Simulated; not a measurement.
## Charge state +2 of H_O in SiO2 (P4_2/mnm)

Wanted: the geometry of H_O at charge +2 in SiO2 (P4_2/mnm), and the states that it brings. We take a cell of 96 host atoms with 1 O taken out and 1 H put in.

Main program and level: unnamed code; plane-wave PAW DFT, r2SCAN; relaxation and single points of a defect supercell at fixed charge in a uniform background.

Report form: the programs' logs are mostly left out.

**1. The structure**

The cell holds 96 atoms: 32 Si, 63 O and 1 H. Its edges and angles: a = 9.926 Å, b = 9.926 Å, c = 11.836 Å, α = 53.4°, β = 53.4°, γ = 73.2°. It derives from SiO2 (space group P4_2/mnm). Nearest the centre at fractional (0.528, 0.722, 0.375): H81 at 0.00 Å, Si74 at 1.76 Å, Si85 at 1.76 Å, Si28 at 1.81 Å, O83 at 2.30 Å, O44 at 2.53 Å, O53 at 2.53 Å, O30 at 2.53 Å. The cell carries charge +2.

Known beforehand: the electronic dielectric constant, (3.41, 3.41, 3.58), and the static one, (11.60, 11.60, 9.01), computed on the host (DFPT, PBEsol, on the r2SCAN cell), and a cell off the functional's own equilibrium shifts the ionic part.

The cell's shortest repeat is 9.9 Å.

The run is spin-polarised, with the moment locked to 1 μB.

**2. Relaxing the atoms, r2SCAN**

Each atom starts 0.05 Å or so off its site in a random direction: a symmetric start keeps its symmetry, and would miss off-centre moves and Jahn–Teller distortions. Forces are taken at one point at (¼, ¼, ¼). The cell holds 2 electrons fewer than the neutral one, with a uniform background that keeps it neutral on the whole. The electron count is odd, so at least one spin is unpaired; this run locks the moment at 1 μB.

Contents of qp2_M1.relax/input.yaml:

```yaml
crystal:
  lattice:
    - [0.0, 4.18479536, 2.66840475]
    - [4.18479536, 0.0, 2.66840475]
    - [4.18479536, 4.18479536, 0.0]
  atoms:
    - { symbol: Si, position: [0.0, 0.0, 0.0] }
    - { symbol: Si, position: [0.5, 0.5, 0.5] }
    - { symbol: Si, position: [0.25, 0.25, 0.25] }
    - { symbol: Si, position: [0.75, 0.75, 0.75] }
    - { symbol: O, position: [0.0, 0.0, 0.30610335] }
    - { symbol: O, position: [0.5, 0.5, 0.80610335] }
    - { symbol: O, position: [0.0, 0.0, 0.69389665] }
    - { symbol: O, position: [0.5, 0.5, 0.19389665] }
    - { symbol: O, position: [0.05610335, 0.44389665, 0.75] }
    - { symbol: O, position: [0.55610335, 0.94389665, 0.25] }
    - { symbol: O, position: [0.44389665, 0.05610335, 0.75] }
    - { symbol: O, position: [0.94389665, 0.55610335, 0.25] }
  supercell: [2, 2, 2]
  defects: [{ substitution: { at: 80, symbol: H } }]
total_charge: 2
basis:
  ecutwfc: 500
  xc_grid: 2
hamiltonian:
  xc: r2scan
  pseudopotentials: { kind: paw, paw: { folder: soft_1 } }
kpoints:
  mp_grid: { grid: [1, 1, 1], shift: [0.25, 0.25, 0.25] }
magnetization:
  spin_polarized: true
  initial_magnetization: 1
  spin_locking: { lock_magnetization: hard }
scf:
  occupations: { method: fixed }
  max_iter: 60
output:
  forces: true
  charged_corrections: { epsilon: [3.41, 3.41, 3.58], static_epsilon: [11.6, 11.6, 9.01] }
relax:
  f_tol: 0.02
  max_steps: 80
  random_displacement: { amplitude: 0.05, seed: 787 }
checkpoint:
  write: "../qp2_M1.relax.run"
  compress: false
  write_wavefunctions: true
  write_every: 100000
```

Command:

```bash
> dft run input.yaml --threads 8 --pin off --max-ram 22609MiB --backend cpu --events-out ev --progress --plain --runs-dir out
```

The job ended after 3.2 min (8 threads of Arm Neoverse V2, shared host; peak memory 4.2 GiB; 24 min of CPU time).

Relaxation path:

| step | energy less that of the first step (eV) | largest force component (eV/Å) |
| --- | --- | --- |
| 1 | 0.0000 | 4.0299 |
| 2 | -2.8115 | 2.2917 |
| 3 | -4.3578 | 0.6573 |
| 4 | -4.4649 | 0.3640 |
| 5 | -4.5038 | 0.1982 |
| 6 | -4.5077 | 0.0638 |
| 7 | -4.5084 | 0.0092 |
| 8 | -4.5084 | 0.0092 |

The atoms that moved most (Å, from the sites as typed, ahead of the random displacement, the mean shift of all atoms taken out):

| atom | dx | dy | dz | length |
| --- | --- | --- | --- | --- |
| Si28 | 0.149 | -0.149 | 0.000 | 0.211 |
| H81 | -0.088 | 0.087 | 0.000 | 0.124 |
| Si85 | -0.050 | 0.050 | -0.028 | 0.076 |
| Si74 | -0.050 | 0.050 | 0.028 | 0.076 |
| O11 | 0.049 | -0.049 | 0.000 | 0.069 |
| O53 | -0.007 | 0.029 | -0.038 | 0.048 |
| O44 | -0.029 | 0.007 | 0.038 | 0.048 |
| O30 | -0.004 | 0.027 | 0.037 | 0.046 |

The largest force component ends at 0.0092 eV/Å, within the tolerance of 0.02 eV/Å. The energy fell by 4.51 eV, counted from the randomly displaced start.

Neighbours of H81 at the end:

| atom | distance (Å) |
| --- | --- |
| Si74 | 1.747 |
| Si85 | 1.748 |
| Si28 | 2.146 |
| O83 | 2.179 |
| O80 | 2.438 |
| O89 | 2.439 |
| O79 | 2.439 |
| O78 | 2.439 |

**3. Levels and charges at this geometry**

Defect states can disperse in a cell of this size, so the energy is taken again at a 2×2×2 shifted mesh, on the relaxed structure. This run also reports how far each state near the gap is spread, and the spin density at the nuclei.

The sampling is now a 2×2×2 shifted mesh.

Contents of qp2_M1.point/input.yaml:

```yaml
crystal:
  checkpoint: "../qp2_M1.relax.run"
  host: checkpoint
total_charge: 2
basis:
  ecutwfc: 500
  xc_grid: 2
hamiltonian:
  xc: r2scan
  pseudopotentials: { kind: paw, paw: { folder: soft_1 } }
kpoints:
  mp_grid: { grid: [2, 2, 2], shift: [0.5, 0.5, 0.5] }
magnetization:
  spin_polarized: true
  initial_magnetization: 1
  spin_locking: { lock_magnetization: hard }
scf:
  occupations: { method: fermi_dirac, width: 0.01 }
  max_iter: 60
output:
  forces: true
  eigenvalues: true
  charged_corrections:
    epsilon: [3.41, 3.41, 3.58]
    static_epsilon: [11.6, 11.6, 9.01]
    defect_position: [0.528052, 0.721948, 0.375]
  eigenstates: { localisation: true }
  populations: true
  efg: {}
checkpoint:
  read: "../qp2_M1.relax.run"
  write: "../qp2_M1.point.run"
  compress: false
  write_wavefunctions: false
  write_every: 100000
```

The job ended after 3.5 min (8 threads; peak memory 11 GiB).

Under r2SCAN at a 2×2×2 shifted mesh the largest force component on this structure is 0.07 eV/Å.

States next to the filling edge at the first k-point, on the run's own zero (eigenstates.tsv). The participation number counts the atoms that a state is spread over, of 96; bands count from 0.

| spin | band | energy (eV) | occupation | participation | largest share on | share |
| --- | --- | --- | --- | --- | --- | --- |
| down | 246 | 8.956 | 1.00 | 42.9 | O60 | 0.05 |
| down | 247 | 9.010 | 1.00 | 40.6 | O77 | 0.06 |
| down | 248 | 9.044 | 1.00 | 43.7 | O31 | 0.05 |
| down | 249 | 9.134 | 1.00 | 44.0 | O93 | 0.04 |
| down | 250 | 9.150 | 1.00 | 48.5 | O33 | 0.03 |
| down | 251 | 9.327 | 1.00 | 59.7 | O9 | 0.03 |
| down | 252 | 9.864 | 0.00 | 61.4 | O21 | 0.02 |
| down | 253 | 15.531 | 0.00 | 7.4 | H81 | 0.25 |
| down | 254 | 16.027 | 0.00 | 7.3 | Si28 | 0.27 |
| down | 255 | 16.963 | 0.00 | 88.0 | Si39 | 0.02 |
| down | 256 | 18.089 | 0.00 | 84.7 | Si13 | 0.02 |
| up | 247 | 8.940 | 1.00 | 42.3 | O77 | 0.06 |
| up | 248 | 8.981 | 1.00 | 44.7 | O31 | 0.05 |
| up | 249 | 9.054 | 1.00 | 45.7 | O36 | 0.04 |
| up | 250 | 9.077 | 1.00 | 48.6 | O33 | 0.04 |
| up | 251 | 9.250 | 1.00 | 60.1 | O9 | 0.03 |
| up | 252 | 9.777 | 1.00 | 61.8 | O41 | 0.02 |
| up | 253 | 15.526 | 0.00 | 7.4 | H81 | 0.25 |
| up | 254 | 16.023 | 0.00 | 7.3 | Si28 | 0.27 |
| up | 255 | 16.947 | 0.00 | 88.0 | Si39 | 0.02 |
| up | 256 | 18.088 | 0.00 | 84.6 | Si13 | 0.02 |
| up | 257 | 18.304 | 0.00 | 57.4 | Si4 | 0.05 |

Valence electrons by atom (Löwdin), nearest atoms first, with the excess over far atoms of the same element, which can also hold differences between inequivalent host sites (the log counts sites from 0):

| atom | distance from the centre (Å) | electrons | excess |
| --- | --- | --- | --- |
| H81 | 0.12 | 1.213 | - |
| Si74 | 1.83 | 2.391 | 0.064 |
| Si85 | 1.83 | 2.391 | 0.064 |
| Si28 | 2.02 | 2.320 | -0.007 |
| O83 | 2.30 | 6.714 | -0.004 |
| O44 | 2.48 | 6.714 | -0.003 |
| O55 | 2.48 | 6.715 | -0.002 |
| O53 | 2.48 | 6.714 | -0.003 |

The atoms' spheres hold 0.92 of the 1 μB, none over 0.03 μB.

Isotropic hyperfine couplings from the contact spin densities (Fermi contact term with core polarisation, no dipolar part), the largest:

| atom | isotope | distance from the centre (Å) | contact spin density (e/Å³) | A (MHz) |
| --- | --- | --- | --- | --- |
| Si64 | 29Si | 5.63 | -0.0327 | 4.3 |
| Si40 | 29Si | 6.18 | -0.0305 | 4.0 |
| Si25 | 29Si | 5.24 | -0.0302 | 4.0 |
| Si62 | 29Si | 5.23 | -0.0302 | 4.0 |
| Si1 | 29Si | 4.17 | -0.0292 | 3.9 |
| Si14 | 29Si | 4.17 | -0.0292 | 3.8 |
| Si73 | 29Si | 6.17 | -0.0291 | 3.8 |
| Si86 | 29Si | 6.17 | -0.0291 | 3.8 |
| Si88 | 29Si | 4.15 | -0.0280 | 3.7 |
| Si16 | 29Si | 4.14 | -0.0280 | 3.7 |

**4. A variation**

A result that moves with a numerical setting isn't converged in it, so settings are changed against the first run's last step.

Contents of qp2_M1.try0/input.yaml:

```yaml
crystal:
  lattice:
    - [0.0, 8.36959071, 5.3368095]
    - [8.36959071, 0.0, 5.3368095]
    - [8.36959071, 8.36959071, 0.0]
  atoms:
    - { symbol: Si, position: [0.00037726, 0.00069221, -0.00121529] }
    - { symbol: Si, position: [0.24799666, 0.25525714, 0.24768284] }
[... 25 atom lines left out ...]
    - { symbol: Si, position: [0.35688747, 0.89282992, 0.3744955] }
[... 1 atom line left out ...]
    - { symbol: O, position: [0.25497949, 0.75161387, 0.40048968] }
[... 13 atom lines left out ...]
    - { symbol: O, position: [0.25538743, 0.75138145, 0.5915737] }
[... 8 atom lines left out ...]
    - { symbol: O, position: [0.49834315, -0.00567154, 0.15741112] }
[... 1 atom line left out ...]
    - { symbol: O, position: [0.49810541, -0.00525385, 0.34849094] }
[... 18 atom lines left out ...]
    - { symbol: Si, position: [0.75830377, 0.74667475, 0.24682406] }
[... 3 atom lines left out ...]
    - { symbol: O, position: [0.74708894, 0.74950896, 0.40195133] }
[... 1 atom line left out ...]
    - { symbol: O, position: [0.74712612, 0.74939244, 0.10028575] }
    - { symbol: H, position: [0.53821368, 0.71152743, 0.37446452] }
[... 1 atom line left out ...]
    - { symbol: O, position: [0.72231285, 0.52739775, 0.37449961] }
[... 1 atom line left out ...]
    - { symbol: Si, position: [0.50306228, 0.49137851, 0.50216691] }
[... 3 atom lines left out ...]
    - { symbol: O, position: [0.50032936, 0.50259707, 0.64869133] }
[... 6 atom lines left out ...]
    - { symbol: O, position: [0.97285255, 0.77899189, 0.62350384] }
  host:
    repeats: [2, 2, 2]
    atoms:
      - { symbol: Si, position: [0.0, 0.0, 0.0] }
      - { symbol: Si, position: [0.5, 0.5, 0.5] }
      # ... 10 more atoms of the perfect host
total_charge: 2
basis:
  ecutwfc: 500
  xc_grid: 4
hamiltonian:
  xc: r2scan
  pseudopotentials: { kind: paw, paw: { folder: soft_1 } }
kpoints:
  mp_grid: { grid: [1, 1, 1], shift: [0.25, 0.25, 0.25] }
magnetization:
  spin_polarized: true
  initial_magnetization: 1
  spin_locking: { lock_magnetization: hard }
scf:
  occupations: { method: fixed }
  max_iter: 60
output:
  forces: true
  eigenvalues: true
  charged_corrections:
    epsilon: [3.41, 3.41, 3.58]
    static_epsilon: [11.6, 11.6, 9.01]
    defect_position: [0.528052, 0.721948, 0.375]
```

The job ended after 65 s (8 threads; peak memory 4.9 GiB; 8.4 min of CPU time).

The change under test: basis.xc_grid = 4 (was 2). Keys that steer the run, such as step limits, occupations and the start, can differ too, as the input shows.

The energy moves by 0.002 eV against the sound run on this structure.

From the caveats of place-levels on the r2SCAN run of this state at a 2×2×2 shifted mesh, each cut to its opening words:

- charge +2 (1 μB): it parts from the run at its places by a charge that spreads by about 2.1 Å along one vector (1.4 Å or more is wide), by its potential at epsilon [3.41, 3.41, [...]
- charge +2 (1 μB): a band-filling correction moves a carrier to the host's band edge, which changes its energy by -0.695 eV
- charge +2 (1 μB): its alignment with the host at atomic sites is doubtful: the mean over the far sites moves by +0.0792 eV from their farther parts to their nearer, more than [...]
- charge +2 (1 μB): its moments are held at its close (magnetization.spin_locking), by a field of 0.139 eV a Bohr magneton, and its energy and levels are of the state that this [...]
- charge +2 (1 μB): flagged: stability check not made

**5. Outcome**

| Quantity | Value |
| --- | --- |
| charge | +2 |
| total moment | 1.00 μB, locked in the input |
| energy gained in the first finished relaxation of this state as set up | 4.51 eV, from the randomly displaced start |
| largest displacement from the ideal sites | 0.21 Å |
| neighbours of H81 | Si 1.75, Si 1.75, Si 2.15, O 2.18, O 2.44, O 2.44, O 2.44, O 2.44 Å |
| move of H81 off its site | 0.12 Å |
| states at the filling edge | highest filled above lowest empty |

**Reading.** At charge +2 the cell relaxes by 4.51 eV from its start (a figure that depends in part on that start) in its first finished relaxation; after the last one (r2SCAN) atoms stand up to 0.21 Å from the ideal sites. place-levels (r2SCAN) holds charge +2 at 1 μB, and puts (+2/+1) at 0.00 eV (with band filling) above the valence top, with a gap of 6.53 eV. The energy fell by 4.508 eV from the randomly displaced start; against the sites as typed, Si28 ends farthest off, by 0.21 Å, once the mean shift is taken out. Against a neutral run at the same places, place-levels reads the difference in charge as wide (2.13 Å where it is widest against the cell, wide from 1.37 Å); the carrier so read can be that of either run. Under r2SCAN at a 2×2×2 shifted mesh, the highest filled level lies above the lowest empty one, over k-points or spin channels, under a smearing of 0.01 eV. Under r2SCAN at a 2×2×2 shifted mesh, the place-levels run that reads this state adds a band-filling term of -0.70 eV, which it does where it finds carriers beyond a band edge of the host. Under r2SCAN the spin or a carrier reads as spread out; as far as it is, those hyperfine couplings shrink as the cell grows and aren't those of a centre alone. What this leaves open: r2SCAN makes the gap too small and tends to spread out bound carriers.

[Logs are printed without paths, hosts, clocks, repeated set-up lines and the standing remarks that a program may print on its own settings, such as how far it seeks lower states.]

[Hosts, paths, dates, database ids (printed as entryN), source tags and the programs' standing remarks are cut or masked in the printed files.]

[A defect's name tells the site on which it was built; relaxed atoms can leave that site.]

[For some hosts the program warned that the k-mesh of the response run may be too coarse for force constants and the static dielectric constant; such warnings are not shown here.]
